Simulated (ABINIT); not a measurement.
# A GW run on H6PbCNCl3 (Pm) in ABINIT, with inputs changed

Aim: change inputs of a GW run on H6PbCNCl3 (Pm) and see what moves.

Main program and level: ABINIT 10.8.3; LDA and many-body steps on it, plane waves.

### Step 1. Starting point

Symmetry: Pm, No. 6, monoclinic system. Conventional cell: a = 5.753 Å, b = 5.765 Å, c = 5.855 Å, α = 90.00°, β = 90.03°, γ = 90.00°. H has 1 C at 1.09 Å nearest. Nearest to H lie 1 C at 1.09 Å. H has 1 N at 1.04 Å nearest. Nearest to H lie 1 N at 1.04 Å. Nearest to Pb lie 6 Cl at 2.88 to 2.99 Å. Nearest to C lie 3 H at 1.09 Å and 1 N at 1.49 Å. Farther neighbours and most contacts between anions are not listed.

As a file:

```cif
data_structure
_symmetry_space_group_name_H-M 'P 1'
_symmetry_Int_Tables_number 1
_cell_length_a 5.7528
_cell_length_b 5.7647
_cell_length_c 5.8552
_cell_angle_alpha 90.000
_cell_angle_beta 90.025
_cell_angle_gamma 90.000
_cell_volume 194.18
loop_
_atom_site_label
_atom_site_type_symbol
_atom_site_fract_x
_atom_site_fract_y
_atom_site_fract_z
_atom_site_occupancy
H1 H 0.87948 0.50000 0.79042 1
H2 H 0.81325 0.34407 0.04739 1
H3 H 0.81325 0.65593 0.04739 1
H4 H 0.22966 0.35432 0.97854 1
H5 H 0.22966 0.64568 0.97854 1
H6 H 0.17096 0.50000 0.21641 1
Pb7 Pb 0.47399 0.00000 0.48387 1
C8 C 0.89427 0.50000 0.97685 1
N9 N 0.14493 0.50000 0.04073 1
Cl10 Cl 0.42789 0.00000 0.97556 1
Cl11 Cl 0.42919 0.50000 0.52004 1
Cl12 Cl 0.97183 0.00000 0.43966 1
```

The cell and positions are those that the Materials Project relaxed with its own functionals (PBE, PBE+U or r2SCAN), kept fixed. Spin-orbit coupling is left out unless a step names it.

### Step 2. Screening, 2×2×2 mesh, 94 bands, screening to 87.1 eV

This step: ABINIT 10.8.3; RPA screening on LDA, plane waves, norm-conserving pseudopotentials.

The RPA dielectric matrix is built and inverted for each q.

Input file run.abi:

```
acell 3*1.0 Angstrom
rprim 
  5.752832000000 0.000000000000 0.000000000000
  0.000000000000 5.764671000000 0.000000000000
  -0.002604000000 0.000000000000 5.855201000000
ntypat 5
znucl 1 82 6 7 17
natom 12
typat 1 1 1 1 1 1 2 3 4 5 5 5
xred 
  0.879476000000 0.500000000000 0.790423000000
  0.813252000000 0.344072000000 0.047387000000
  0.813252000000 0.655928000000 0.047387000000
  0.229661000000 0.354316000000 0.978538000000
  0.229661000000 0.645684000000 0.978538000000
  0.170957000000 0.500000000000 0.216412000000
  0.473988000000 0.000000000000 0.483874000000
  0.894268000000 0.500000000000 0.976848000000
  0.144932000000 0.500000000000 0.040731000000
  0.427891000000 0.000000000000 0.975558000000
  0.429192000000 0.500000000000 0.520036000000
  0.971826000000 0.000000000000 0.439660000000
pp_dirpath "pseudos"
pseudos "H.upf, Pb.upf, C.upf, N.upf, Cl.upf"
ecut 37
ngkpt 2 2 2
nshiftk 1
shiftk 0 0 0
kptopt 1
chksymbreak 0
istwfk *1
occopt 1
irdwfk 1
optdriver 3
nband 94
ecuteps 3.2
inclvkb 2
awtr 1
symchi 1
indata_prefix "in"
outdata_prefix "out"
tmpdata_prefix "tmp"
```

Started as:

```bash
OMP_NUM_THREADS=1 mpirun -n 4 abinit run.abi > log
```

Log:

```text
.Version 10.8.3 of ABINIT. v10.8.2 released Aug 2026.

 Symmetries : space group Pm (#  6); Bravais mP (primitive monocl.)
[... echo of the input left out ...]
== DATASET  1 ==================================================================
-   mpi_nproc: 4, omp_nthreads: 1 (-1 if OMP is not activated)

--- !DatasetInfo
iteration_state: {dtset: 1, }
dimensions: {natom: 12, nkpt: 8, mband: 94, nsppol: 1, nspinor: 1, nspden: 1, mpw: 14134, }
cutoff_energies: {ecut:  37.0, pawecutdg:  -1.0, }
electrons: {nelect:   5.80000000E+01, charge:   0.00000000E+00, occopt:   1.00000000E+00, tsmear:   1.00000000E-02, }

 SCREENING: Calculation of the susceptibility and dielectric matrices

 Based on a program developped by R.W. Godby, V. Olevano, G. Onida, and L. Reining.
 Incorporated in ABINIT by V. Olevano, G.-M. Rignanese, and M. Torrent.
.Using double precision arithmetic ; gwpc =  8

[... cell and pseudopotentials left out ...]
--------------------------------------------------------------------------------

 ==== K-mesh for the wavefunctions ====
 Number of points in the irreducible wedge :     8
[... list of points left out ...]
 Together with  2 symmetry operations and time-reversal symmetry
 yields     8 points in the full Brillouin Zone.

 ==== Q-mesh for the screening function ====
 Number of points in the irreducible wedge :     8
[... list of points left out ...]
 Together with  2 symmetry operations and time-reversal symmetry
 yields     8 points in the full Brillouin Zone.

 setmesh: FFT mesh size selected  =    40x   40x   40
          total number of points  =        64000

 vcoul_init : cutoff-mode = AUXILIARY_FUNCTION
 q-points for optical limit:   1
     1)      0.000010    0.000020    0.000030

- screening: taking advantage of time-reversal symmetry
- Maximum band index for partially occupied states nbvw = 29
- Remaining bands to be divided among processors   nbcw = 65
- Number of bands treated by each node ~16

 Number of electrons calculated from density =   58.0000; Expected =   58.0000
 average of density, n =  0.044262
 r_s =    1.7537
 omega_plasma =   20.2942 [eV]

 calculating chi0 at frequencies [eV] :
  1    0.000000E+00    0.000000E+00
  2    0.000000E+00    2.029422E+01

--------------------------------------------------------------------------------
  q-point number  1        q = ( 0.000000, 0.000000, 0.000000) [r.l.u.]
--------------------------------------------------------------------------------
[... chi0 elements left out ...]
 For q-point:  0.000010 0.000020 0.000030
  dielectric constant =   5.0955
  dielectric constant without local fields =   5.8029

  Average fulfillment of the sum rule on Im[epsilon] for q-point    1 :     42.38  [%]
[... wings left out ...]
  q-point number  2        q = ( 0.500000, 0.000000, 0.000000) [r.l.u.]
--------------------------------------------------------------------------------
[... chi0 elements left out ...]
  Average fulfillment of the sum rule on Im[epsilon] for q-point    2 :     50.49  [%]

 [... 6 further q-points ...]
```

The job ended after 93 s (4 MPI ranks of Arm Neoverse V1, shared host; peak memory 2.7 GiB).

Numbers from this step:

```
ε∞ with local fields, on this mesh, along the program's q direction : 5.096
the same without local fields                                       : 5.803
plasma frequency                                                    : 20.29 eV
plane waves in the screening matrix                                 : 365
```

Local fields lower ε∞ by 12 %. On a Γ-centred mesh this coarse the value itself is usually too large, while a short band sum pulls it down.

### Step 3. Base

The self-energy is evaluated for the states that the input lists, and the levels follow from it, in one-shot runs by the linearised quasiparticle equation.

This step: G0W0 on LDA, plane waves, norm-conserving pseudopotentials.

Changes to run.abi since step 2:

```diff
@@ -33,8 +33,17 @@
 irdwfk 1
-optdriver 3
+optdriver 4
 nband 94
+gwcalctyp 0
+ecutsigx 37
+symsigma 1
+nkptgw 2
+kptgw 
+  0.5000000000 0.5000000000 0.5000000000
+  0.0000000000 0.0000000000 0.0000000000
+bdgw 
+  28 31
+  28 31
 ecuteps 3.2
-inclvkb 2
-awtr 1
-symchi 1
+irdscr 1
+ppmodel 1
 indata_prefix "in"
```

Log:

```text
.Version 10.8.3 of ABINIT. v10.8.2 released Aug 2026.

 Symmetries : space group Pm (#  6); Bravais mP (primitive monocl.)
[... echo of the input left out ...]
== DATASET  1 ==================================================================
-   mpi_nproc: 4, omp_nthreads: 1 (-1 if OMP is not activated)

--- !DatasetInfo
iteration_state: {dtset: 1, }
dimensions: {natom: 12, nkpt: 8, mband: 94, nsppol: 1, nspinor: 1, nspden: 1, mpw: 14134, }
cutoff_energies: {ecut:  37.0, pawecutdg:  -1.0, }
electrons: {nelect:   5.80000000E+01, charge:   0.00000000E+00, occopt:   1.00000000E+00, tsmear:   1.00000000E-02, }

 SIGMA: Calculation of the GW corrections

 Based on a program developped by R.W. Godby, V. Olevano, G. Onida, and L. Reining.
 Incorporated in ABINIT by V. Olevano, G.-M. Rignanese, and M. Torrent.
.Using double precision arithmetic ; gwpc =  8

[... cell and pseudopotentials left out ...]
--------------------------------------------------------------------------------

 ==== K-mesh for the wavefunctions ====
 Number of points in the irreducible wedge :     8
[... list of points left out ...]
 Together with  2 symmetry operations and time-reversal symmetry
 yields     8 points in the full Brillouin Zone.

 ==== Q-mesh for screening function ====
 Number of points in the irreducible wedge :     8
[... list of points left out ...]
 Together with  2 symmetry operations and time-reversal symmetry
 yields     8 points in the full Brillouin Zone.

 vcoul_init : cutoff-mode = AUXILIARY_FUNCTION
 q-points for optical limit:   1
     1)      0.000010    0.000020    0.000030
 setmesh: FFT mesh size selected  =    60x   60x   64
          total number of points  =       230400

 Number of electrons calculated from density =   58.0000; Expected =   58.0000
 average of density, n =  0.044262
 r_s =    1.7537
 omega_plasma =   20.2942 [eV]

 === KS Band Gaps ===
  >>>> For spin  1
   Minimum direct gap =   2.3884 [eV], located at k-point      :   0.5000  0.5000  0.5000
   Fundamental gap    =   2.3884 [eV], Top of valence bands at :   0.5000  0.5000  0.5000
                                       Bottom of conduction at :   0.5000  0.5000  0.5000
 SIGMA fundamental parameters:
 PLASMON POLE MODEL  1
 number of plane-waves for SigmaX                14083
 number of plane-waves for SigmaC and W            365
 number of plane-waves for wavefunctions         14083
 number of bands                                    94
 number of independent spin polarizations            1
 number of spinorial components                      1
 number of k-points in IBZ                           8
 number of q-points in IBZ                           8
 number of symmetry operations                       2
 number of k-points in BZ                            8
 number of q-points in BZ                            8
 number of frequencies for dSigma/dE                 9
 frequency step for dSigma/dE [eV]                0.25
 number of omega for Sigma on real axis              0
 max omega for Sigma on real axis  [eV]           0.00
 zcut for avoiding poles [eV]                     0.10

 EPSILON^-1 parameters (SCR file):
 dimension of the eps^-1 matrix on file            365
 dimension of the eps^-1 matrix used               365
 number of plane-waves for wavefunctions         14083
 number of bands                                    94
 number of q-points in IBZ                           8
 number of frequencies                               2
 number of real frequencies                          1
 number of imag frequencies                          1

 matrix elements of self-energy operator (all in [eV])

 Perturbative Calculation

--- !SelfEnergy_ee
iteration_state: {dtset: 1, }
kpoint     : [   0.500,    0.500,    0.500, ]
spin       : 1
KS_gap     :    2.388
QP_gap     :    4.100
Delta_QP_KS:    1.711
data: !SigmaeeData |
     Band     E0 <VxcDFT>   SigX SigC(E0)      Z dSigC/dE  Sig(E)    E-E0       E
       28  -0.738 -13.916 -18.256   3.398   0.773  -0.294 -14.644  -0.728  -1.466
       29   0.391 -15.090 -17.580   2.326   0.795  -0.258 -15.220  -0.130   0.261
       30   2.779 -10.890  -6.433  -2.540   0.825  -0.213  -9.309   1.581   4.361
       31   2.801 -10.820  -6.338  -2.554   0.826  -0.211  -9.228   1.591   4.392

--- !SelfEnergy_ee
iteration_state: {dtset: 1, }
kpoint     : [   0.000,    0.000,    0.000, ]
spin       : 1
KS_gap     :    5.554
QP_gap     :    7.556
Delta_QP_KS:    2.002
data: !SigmaeeData |
     Band     E0 <VxcDFT>   SigX SigC(E0)      Z dSigC/dE  Sig(E)    E-E0       E
       28  -0.921 -13.641 -18.012   3.412   0.771  -0.298 -14.381  -0.739  -1.660
       29  -0.894 -13.655 -18.013   3.406   0.770  -0.299 -14.388  -0.734  -1.628
       30   4.660  -7.989  -3.631  -2.856   0.844  -0.185  -6.721   1.268   5.929
       31   5.714 -11.530  -6.768  -2.763   0.810  -0.235  -9.912   1.618   7.333

== END DATASET(S) ==============================================================
================================================================================

 -outvars: echo values of variables after computation  --------
           etotal      0.0000000000E+00
            nband          94
             nkpt           8
          spgroup           6
 [... the other variables as echoed above ...]

 Calculation completed.
```

Elapsed: 17 s, on 4 MPI ranks; peak memory 1.8 GiB.

Numbers from this step:

```yaml
g0w0_gap_on_the_points_computed: 4.1 eV
starting_gap_on_the_mesh: 2.388 eV
k_of_the_valence_top: 0.5, 0.5, 0.5
k_of_the_conduction_bottom: 0.5, 0.5, 0.5
z_at_the_valence_top: 0.795
z_at_the_conduction_bottom: 0.825
least_direct_g0w0_gap_on_the_computed_points: 4.1 eV
```

The gap on the mesh goes from 2.39 eV to 4.10 eV, a correction of +1.71 eV.

### Step 4. Scissors in G

Changes to run.abi since step 3:

```diff
@@ -48,2 +48,3 @@
 ppmodel 1
+mbpt_sciss 0.5 eV
 indata_prefix "in"
```

Log:

```text
.Version 10.8.3 of ABINIT. v10.8.2 released Aug 2026.

 Symmetries : space group Pm (#  6); Bravais mP (primitive monocl.)
[... echo of the input left out ...]
== DATASET  1 ==================================================================
-   mpi_nproc: 4, omp_nthreads: 1 (-1 if OMP is not activated)

--- !DatasetInfo
iteration_state: {dtset: 1, }
dimensions: {natom: 12, nkpt: 8, mband: 94, nsppol: 1, nspinor: 1, nspden: 1, mpw: 14134, }
cutoff_energies: {ecut:  37.0, pawecutdg:  -1.0, }
electrons: {nelect:   5.80000000E+01, charge:   0.00000000E+00, occopt:   1.00000000E+00, tsmear:   1.00000000E-02, }

 SIGMA: Calculation of the GW corrections

 Based on a program developped by R.W. Godby, V. Olevano, G. Onida, and L. Reining.
 Incorporated in ABINIT by V. Olevano, G.-M. Rignanese, and M. Torrent.
.Using double precision arithmetic ; gwpc =  8

[... cell and pseudopotentials left out ...]
--------------------------------------------------------------------------------

 ==== K-mesh for the wavefunctions ====
 Number of points in the irreducible wedge :     8
[... list of points left out ...]
 Together with  2 symmetry operations and time-reversal symmetry
 yields     8 points in the full Brillouin Zone.

 ==== Q-mesh for screening function ====
 Number of points in the irreducible wedge :     8
[... list of points left out ...]
 Together with  2 symmetry operations and time-reversal symmetry
 yields     8 points in the full Brillouin Zone.

 vcoul_init : cutoff-mode = AUXILIARY_FUNCTION
 q-points for optical limit:   1
     1)      0.000010    0.000020    0.000030
 setmesh: FFT mesh size selected  =    60x   60x   64
          total number of points  =       230400

 Number of electrons calculated from density =   58.0000; Expected =   58.0000
[...]
max omega for Sigma on real axis  [eV]           0.00
 zcut for avoiding poles [eV]                     0.10
 scissor energy [eV]                              0.50

 EPSILON^-1 parameters (SCR file):
 dimension of the eps^-1 matrix on file            365
 dimension of the eps^-1 matrix used               365
 number of plane-waves for wavefunctions         14083
 number of bands                                    94
 number of q-points in IBZ                           8
 number of frequencies                               2
 number of real frequencies                          1
 number of imag frequencies                          1

 matrix elements of self-energy operator (all in [eV])

 Perturbative Calculation

--- !SelfEnergy_ee
iteration_state: {dtset: 1, }
kpoint     : [   0.500,    0.500,    0.500, ]
spin       : 1
KS_gap     :    2.388
QP_gap     :    4.155
Delta_QP_KS:    1.766
data: !SigmaeeData |
     Band     E0 <VxcDFT>   SigX SigC(E0)      Z dSigC/dE  Sig(E)    E-E0       E
       28  -0.738 -13.916 -18.256   3.417   0.773  -0.293 -14.630  -0.714  -1.452
       29   0.391 -15.090 -17.580   2.352   0.796  -0.257 -15.200  -0.109   0.282
       30   2.779 -10.890  -6.433  -2.556   0.825  -0.211  -9.233   1.657   4.436
[...]
--- !SelfEnergy_ee
iteration_state: {dtset: 1, }
kpoint     : [   0.000,    0.000,    0.000, ]
spin       : 1
KS_gap     :    5.554
QP_gap     :    7.615
Delta_QP_KS:    2.060
data: !SigmaeeData |
     Band     E0 <VxcDFT>   SigX SigC(E0)      Z dSigC/dE  Sig(E)    E-E0       E
[...]
30   4.660  -7.989  -3.631  -2.863   0.844  -0.184  -6.649   1.340   6.001
       31   5.714 -11.530  -6.768  -2.778   0.810  -0.234  -9.828   1.703   7.417

== END DATASET(S) ==============================================================
================================================================================

 -outvars: echo values of variables after computation  --------
           etotal      0.0000000000E+00
            nband          94
             nkpt           8
          spgroup           6
 [... the other variables as echoed above ...]

 Calculation completed.
```

The job ended after 17 s (4 MPI ranks; peak memory 1.8 GiB; 67 s of CPU time).

Numbers from this step:

| Property | Result |
| --- | --- |
| G0W0 gap on the points computed | 4.154 eV |
| starting gap on the mesh | 2.388 eV |
| k of the valence top | 0.5, 0.5, 0.5 |
| k of the conduction bottom | 0.5, 0.5, 0.5 |
| Z at the valence top | 0.796 |
| Z at the conduction bottom | 0.825 |
| least direct G0W0 gap on the computed points | 4.154 eV |

### Step 5. Fewer bands in the self-energy

Changes to run.abi since step 4:

```diff
@@ -34,3 +34,3 @@
 optdriver 4
-nband 94
+nband 35
 gwcalctyp 0
@@ -48,3 +48,2 @@
 ppmodel 1
-mbpt_sciss 0.5 eV
 indata_prefix "in"
```

Log:

```text
.Version 10.8.3 of ABINIT. v10.8.2 released Aug 2026.

 Symmetries : space group Pm (#  6); Bravais mP (primitive monocl.)
[... echo of the input left out ...]
== DATASET  1 ==================================================================
-   mpi_nproc: 4, omp_nthreads: 1 (-1 if OMP is not activated)

--- !DatasetInfo
iteration_state: {dtset: 1, }
dimensions: {natom: 12, nkpt: 8, mband: 35, nsppol: 1, nspinor: 1, nspden: 1, mpw: 14134, }
cutoff_energies: {ecut:  37.0, pawecutdg:  -1.0, }
electrons: {nelect:   5.80000000E+01, charge:   0.00000000E+00, occopt:   1.00000000E+00, tsmear:   1.00000000E-02, }

 SIGMA: Calculation of the GW corrections

 Based on a program developped by R.W. Godby, V. Olevano, G. Onida, and L. Reining.
 Incorporated in ABINIT by V. Olevano, G.-M. Rignanese, and M. Torrent.
.Using double precision arithmetic ; gwpc =  8

[... cell and pseudopotentials left out ...]
--------------------------------------------------------------------------------

 ==== K-mesh for the wavefunctions ====
 Number of points in the irreducible wedge :     8
[... list of points left out ...]
 Together with  2 symmetry operations and time-reversal symmetry
 yields     8 points in the full Brillouin Zone.

 ==== Q-mesh for screening function ====
 Number of points in the irreducible wedge :     8
[... list of points left out ...]
 Together with  2 symmetry operations and time-reversal symmetry
 yields     8 points in the full Brillouin Zone.

 vcoul_init : cutoff-mode = AUXILIARY_FUNCTION
 q-points for optical limit:   1
     1)      0.000010    0.000020    0.000030
 setmesh: FFT mesh size selected  =    60x   60x   64
          total number of points  =       230400

 Number of electrons calculated from density =   58.0000; Expected =   58.0000
[...]
number of omega for Sigma on real axis              0
 max omega for Sigma on real axis  [eV]           0.00
 zcut for avoiding poles [eV]                     0.10

 EPSILON^-1 parameters (SCR file):
 dimension of the eps^-1 matrix on file            365
 dimension of the eps^-1 matrix used               365
 number of plane-waves for wavefunctions         14083
 number of bands                                    94
 number of q-points in IBZ                           8
 number of frequencies                               2
 number of real frequencies                          1
 number of imag frequencies                          1

 matrix elements of self-energy operator (all in [eV])

 Perturbative Calculation

--- !SelfEnergy_ee
iteration_state: {dtset: 1, }
kpoint     : [   0.500,    0.500,    0.500, ]
spin       : 1
KS_gap     :    2.388
QP_gap     :    4.149
Delta_QP_KS:    1.761
data: !SigmaeeData |
     Band     E0 <VxcDFT>   SigX SigC(E0)      Z dSigC/dE  Sig(E)    E-E0       E
       28  -0.738 -13.916 -18.256   4.562   0.792  -0.263 -13.740   0.176  -0.562
       29   0.391 -15.090 -17.580   3.430   0.814  -0.229 -14.324   0.766   1.157
       30   2.779 -10.890  -6.433  -1.480   0.849  -0.178  -8.364   2.527   5.306
[...]
--- !SelfEnergy_ee
iteration_state: {dtset: 1, }
kpoint     : [   0.000,    0.000,    0.000, ]
spin       : 1
KS_gap     :    5.554
QP_gap     :    7.704
Delta_QP_KS:    2.150
data: !SigmaeeData |
     Band     E0 <VxcDFT>   SigX SigC(E0)      Z dSigC/dE  Sig(E)    E-E0       E
[...]
30   4.660  -7.989  -3.631  -1.727   0.875  -0.143  -5.687   2.302   6.963
       31   5.714 -11.530  -6.768  -1.587   0.837  -0.194  -8.871   2.659   8.373

== END DATASET(S) ==============================================================
================================================================================

 -outvars: echo values of variables after computation  --------
           etotal      0.0000000000E+00
            nband          35
             nkpt           8
          spgroup           6
 [... the other variables as echoed above ...]

 Calculation completed.
```

The job ended after 10 s (4 MPI ranks; peak memory 1.6 GiB; 40 s of CPU time).

Numbers from this step:

| Property | Result |
| --- | --- |
| G0W0 gap on the points computed | 4.149 eV |
| starting gap on the mesh | 2.388 eV |
| k of the valence top | 0.5, 0.5, 0.5 |
| k of the conduction bottom | 0.5, 0.5, 0.5 |
| Z at the valence top | 0.814 |
| Z at the conduction bottom | 0.849 |
| least direct G0W0 gap on the computed points | 4.149 eV |

(Continued in part 2 of 2.)

[Paths, hosts, dates, memory and timing lines, banners, echoed tables and standing remarks are left out of the program output.]

[Logs are printed without paths, hosts, clocks, repeated set-up lines and the standing remarks that a program may print on its own settings, such as how far it seeks lower states.]

[Runs of the session that timed out or met a known fault of the program may be left out.]

[Hosts, paths, dates, database ids (printed as entryN), source tags and the programs' standing remarks are cut or masked in the printed files.]

[G0W0 gaps are taken among the corrected bands and points alone; a level outside them can change the order at an edge.]

[Where the unnamed code stands beside ABINIT at settings called matched, ABINIT's density can come from a denser mesh and the files from another edition; pairs whose starting gaps differed by over 0.03 eV were left out, so agreement reads better than it is.]
